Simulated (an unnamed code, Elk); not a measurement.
# Cost against accuracy in the optics of MoSeS (model structure)

Aim: to see which settings the spectrum of MoSeS (model structure) depends on, and what each costs. The cell was made here by substitution or stacking, whether or not such a phase is known. The cell is first relaxed with the unnamed code.

Program: Elk 11.2.3 (patched build). Level of theory: DFT, PBE, all-electron APW+lo, Dirac cores, scalar-relativistic bands, independent-particle optical response without local fields. Results are calculated unless marked as measured.

This is a report of a sequence of runs, with most program output left out.

### 1. Starting point

The cell holds 3 atoms: 1 Mo, 1 Se and 1 S. Cell: a = 3.289 Å, b = 3.289 Å, c = 30.142 Å, α = 90.0°, β = 90.0°, γ = 60.0°. The S of the upper face replaced by Se in a single layer of MoS2. Vacuum lies along c. The height across the vacuum is the one that the program set for its solve, not the one typed.

### 2. Relaxation

The structure was built or cut out here, so it is relaxed before any spectrum is computed.

This step: DFT, PBE, plane-wave PAW, default files, scalar-relativistic, relaxation (unnamed code).

File input.yaml:

```yaml
crystal:
  lattice:
    - [3.2886057701, 2.9e-09, 0.0]
    - [1.6443028825, 2.8480161414, 0.0]
    - [0.0, 0.0, 19.05749833]
  atoms:
    - { symbol: Mo, position: [0.3333333333, 0.3333333333, 0.5] }
    - { symbol: Se, position: [0.6666666667, 0.6666666667, 0.58319284] }
    - { symbol: S, position: [0.0, 0.0, 0.41680716] }
  periodic: [true, true, false]
kpoints:
  mp_grid: { grid: [8, 8, 1] }
scf:
  occupations: { method: fermi_dirac, width: 0.05 }
hamiltonian:
  xc: pbe
output:
  forces: true
  stress: true
relax:
  f_tol: 0.02
  max_steps: 50
  cell: {}
```

Run with:

```
> dft run input.yaml --threads 4 --pin off --max-ram 8192MiB --backend cpu --events-out ev --progress --plain --runs-dir out
```

It took 9.9 s on 4 threads of Arm Neoverse V2, shared host; peak memory 0.61 GiB.

With the open boundary the program solves in a cell lengthened to 30.1 Å along the normal; volumes below are of that cell.

Relaxation path:

| step | energy less that of the first step (eV) | largest force component (eV/Å) | volume (Å³) |
| --- | --- | --- | --- |
| 1 | 0.0000 | 2.4759 | 282.31 |
| 2 | -0.1688 | 0.3867 | 277.17 |
| 3 | -0.1799 | 0.3006 | 272.34 |
| 4 | -0.1833 | 0.0169 | 271.63 |
| 5* | -0.1831 | 0.0169 | 271.63 |

Relaxation steps marked * repeat the geometry before them on a plane-wave basis chosen anew for their cell, so energy and pressure can jump there.

The run keeps the 6 symmetry operations that it works with, so distortions that break them were not tested.

| cell as run | before | after | change |
| --- | --- | --- | --- |
| a (Å) | 3.289 | 3.226 | -1.9 % |
| b (Å) | 3.289 | 3.226 | -1.9 % |

The atoms that moved most (Å, along periodic axes as changes of fractional coordinates times the final cell, across vacuum about the mean position):

| atom | dx | dy | dz | length |
| --- | --- | --- | --- | --- |
| Se2 | 0.000 | 0.000 | 0.117 | 0.117 |
| Mo1 | 0.000 | 0.000 | -0.083 | 0.083 |
| S3 | 0.000 | 0.000 | -0.035 | 0.035 |

Final coordinates:

```xyz
3
Lattice="3.2258 0.0000 0.0000 1.6129 2.7936 0.0000 0.0000 0.0000 30.1418" Properties=species:S:1:pos:R:3
Mo    1.6129    0.9312    9.4462
Se    3.2258    1.8624   11.2315
S     0.0000    0.0000    7.9085
```

The relaxation ends with a largest force component of 0.017 eV/Å.

### 3. Ground state

First the ground state: is it a metal or has it a gap?

This step: DFT, PBE, all-electron APW+lo, Dirac cores, scalar-relativistic bands, ground state (Elk 11.2.3 (patched build)).

The cell differs from the one that the last finished run ended in (c 30.142 → 19.057 Å).

File elk.in:

```
tasks
  0
  120

xctype
  20

nempty
  30

lorbcnd
  .true.

rgkmax
  7.0

swidth
  0.0018375

maxscl
  100

epsengy
  1e-05

sppath
  './'

avec
  6.095916971940 0.000000005413 0.000000000000
  3.047958481282 5.279218959767 0.000000000000
  0.000000000000 0.000000000000 36.013452464213

atoms
  3
  'Mo.in'
  1
  0.333333333333 0.333333333333 0.493504710500   0.000 0.000 0.000
  'Se.in'
  1
  0.666666666667 0.666666666667 0.587181809700   0.000 0.000 0.000
  'S.in'
  1
  1.000000000000 1.000000000000 0.412818190300   0.000 0.000 0.000

ngridk
  20 20 1
```

Run with:

```
> OMP_NUM_THREADS=4 elk
```

This step gave:

```
total energy           : -6879 Ha
Fermi energy           : -0.5751 eV
DOS at the Fermi level : 1.083 states/eV/cell
```

There are states at the Fermi level within the smearing, so the occupations stay smeared and the carriers get a Drude term.

### 4. Independent particles

With the density converged, the vertical transitions are summed over the zone.

This step: DFT, PBE, all-electron APW+lo, Dirac cores, scalar-relativistic bands, independent-particle optical response without local fields (Elk 11.2.3 (patched build)).

elk.in, as its differences from that of step 3:

```diff
@@ -1,4 +1,10 @@
 tasks
-  0
-  120
+  121
+
+optcomp
+  1 1
+  3 3
+
+intraband
+  .true.
 
@@ -17,9 +23,7 @@
 swidth
-  0.0018375
+  0.0073499
 
-maxscl
-  100
-
-epsengy
-  1e-05
+wplot
+  400 100 0
+  0.0 0.55124
```

Run with:

```
> OMP_NUM_THREADS=4 elk
```

Numbers from this step:

| Quantity | Value |
| --- | --- |
| strongest absorbance peak | 5.415 eV |
| peak absorbance | 14.70 % |

The absorbance of the free sheet, E ∥ x has structure finer than the step of the table below, so its rows give means over 0.25 eV, whole bins alone (the curve runs from 0.3 to 15.0 eV). Peaks (eV: height): 1.425: 12.8, 4.463: 13.8, 5.400: 14.7, 9.075: 12.8, 10.875: 14.6.

The absorbance of the free sheet, E ∥ x by photon energy; means over each step:

photon energy (eV), absorbance of the free sheet, E ∥ x (%) and a bar from the least value:
```
     0.50        7.7 #
     0.75        7.7 #
     1.00        9.2 ########
     1.25       11.9 ###################
     1.50       12.6 ######################
     1.75       11.7 ###################
     2.00       10.7 ##############
     2.25       10.0 ###########
     2.50        8.6 #####
     2.75        7.9 ##
     3.00        8.1 ###
     3.25        8.7 ######
     3.50        9.0 #######
     3.75        9.7 ##########
     4.00       10.7 ##############
     4.25       12.1 ####################
     4.50       13.6 ##########################
     4.75       13.0 ########################
     5.00       13.0 ########################
     5.25       14.2 #############################
     5.50       14.5 ##############################
     5.75       12.8 #######################
     6.00       11.6 ##################
     6.25       10.2 ############
     6.50        9.8 ##########
     6.75        9.8 ##########
     7.00       10.0 ###########
     7.25        8.8 ######
     7.50        7.8 ##
     7.75        7.9 ##
     8.00        7.6 #
     8.25        7.4 
     8.50        8.4 ####
     8.75       10.6 ##############
     9.00       12.4 #####################
     9.25       12.1 ####################
     9.50       11.3 #################
     9.75       11.5 ##################
    10.00       12.4 #####################
    10.25       13.8 ###########################
    10.50       14.0 ############################
    10.75       14.3 #############################
    11.00       14.3 #############################
    11.25       12.8 #######################
    11.50       12.0 ###################
    11.75       12.0 ###################
    12.00       11.0 ###############
    12.25       10.4 #############
    12.50       10.3 ############
    12.75        9.5 #########
    13.00        8.7 ######
    13.25        8.6 #####
    13.50        8.8 ######
    13.75        8.9 #######
    14.00        8.9 #######
    14.25        8.9 ######
    14.50        8.2 ####
    14.75        7.5
```

### 5. Loss at finite momentum

The inverse dielectric function at finite momentum is what electrons and inelastic X-rays measure.

This step: DFT, PBE, all-electron APW+lo, Dirac cores, scalar-relativistic bands, RPA, finite momentum transfer (Elk 11.2.3 (patched build)).

elk.in, as its differences from that of step 4:

```diff
@@ -1,10 +1,12 @@
 tasks
-  121
+  320
 
-optcomp
-  1 1
-  3 3
+fxctype
+  1
 
-intraband
-  .true.
+gmaxrf
+  2.2
+
+vecql
+  0.250000000000 0.000000000000 0.000000000000
 
@@ -27,3 +29,3 @@
   400 100 0
-  0.0 0.55124
+  0.0 1.10248
```

Run with:

```
> OMP_NUM_THREADS=4 elk
```

The run was cut off at its time limit.

### 6. Outcome

```
strongest absorbance peak : 5.42 eV
peak absorbance           : 14.7 %
```

**Reading.** In the base run the highest peak of the absorbance, the carriers’ rise at the lowest energies apart, is 14.7 % of normally incident light, at 5.42 eV (E ∥ x, up to 15 eV). The carriers' damping of 0.2 eV is typed, not computed; it shapes the response at the lowest energies. The run has no spin polarisation; magnetic order or correlation, untested here, could change the spectrum. The sum runs over mesh points, so small or evenly spaced maxima can still be ripples of the mesh. In the base run the cell is 19.1 Å high, and the in-plane polarisability is (ε − 1) times that height over 4π; a run in another cell uses its own height. Besides steps told in other documents, this task had 1 step that ran out of time; those not told in a step above aren't shown.

[Machine, clock and banner lines and Python warnings are left out of the logs.]

[Logs are printed without paths, hosts, clocks, repeated set-up lines and the standing remarks that a program may print on its own settings, such as how far it seeks lower states.]

[Hosts, paths, dates, database ids (printed as entryN), source tags and the programs' standing remarks are cut or masked in the printed files.]
